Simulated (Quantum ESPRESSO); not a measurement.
```json
{"subject": "TmPd: energy against a fixed spin moment", "lattice_ang": [[3.437, 0.0, 0.0], [0.0, 3.437, 0.0], [0.0, 0.0, 3.437]], "atoms": [["Tm", 0.5, 0.5, 0.5], ["Pd", 0.0, 0.0, 0.0]], "method": "PBE; plane waves with SSSP 1.3 efficiency PBE potentials, no spin-orbit coupling (and 1 further level or step)", "program": "Quantum ESPRESSO 7.5", "settings_of_one_run": "SSSP 1.3 efficiency PBE, cutoff 816.34 eV, 8×8×8 k-mesh, 29 bands, fermi-dirac occupations, smearing width 0.136 eV, collinear spin, SCF threshold 4.00e-9, starting moments 2 0 μB", "cost": "10 runs, 6.7 min in all on 2 MPI ranks of AMD EPYC 9R45, shared host (the runs of this entry)", "notes": "The run is spin-polarised, with a total moment of 1.41 μB a cell (absolute 1.45). Known weakness: open f shell state may not be lowest. The cell holds one seeded atom, so opposed orders, which may lie lower, cannot form in it. Open 4f shells have many stationary orbital fillings, so the state need not be the lowest, and spin-only moments miss the orbital part. Without a U the 4f states are treated as itinerant, which they seldom are.", "results": {"moment_of_the_free_run": "1.41 μB a cell", "energy_at_zero_total_moment": "218 meV a cell over the lowest", "delta_e_delta_m2_from_the_lowest_point_to_1p76_and_to_1p26_mu_b": "514 and 583 meV/μB²"}}
```

[Logs and program files are shortened in this print: banners, set-up blocks, solver, clock and traceback lines can be left out without a mark of their own.]

[Logs are printed without paths, hosts, clocks, repeated set-up lines and the standing remarks that a program may print on its own settings, such as how far it seeks lower states.]

[Hosts, paths, dates, database ids (printed as entryN), source tags and the programs' standing remarks are cut or masked in the printed files.]

[Where a cell is said to come from a database of computed structures, the database is the Materials Project.]
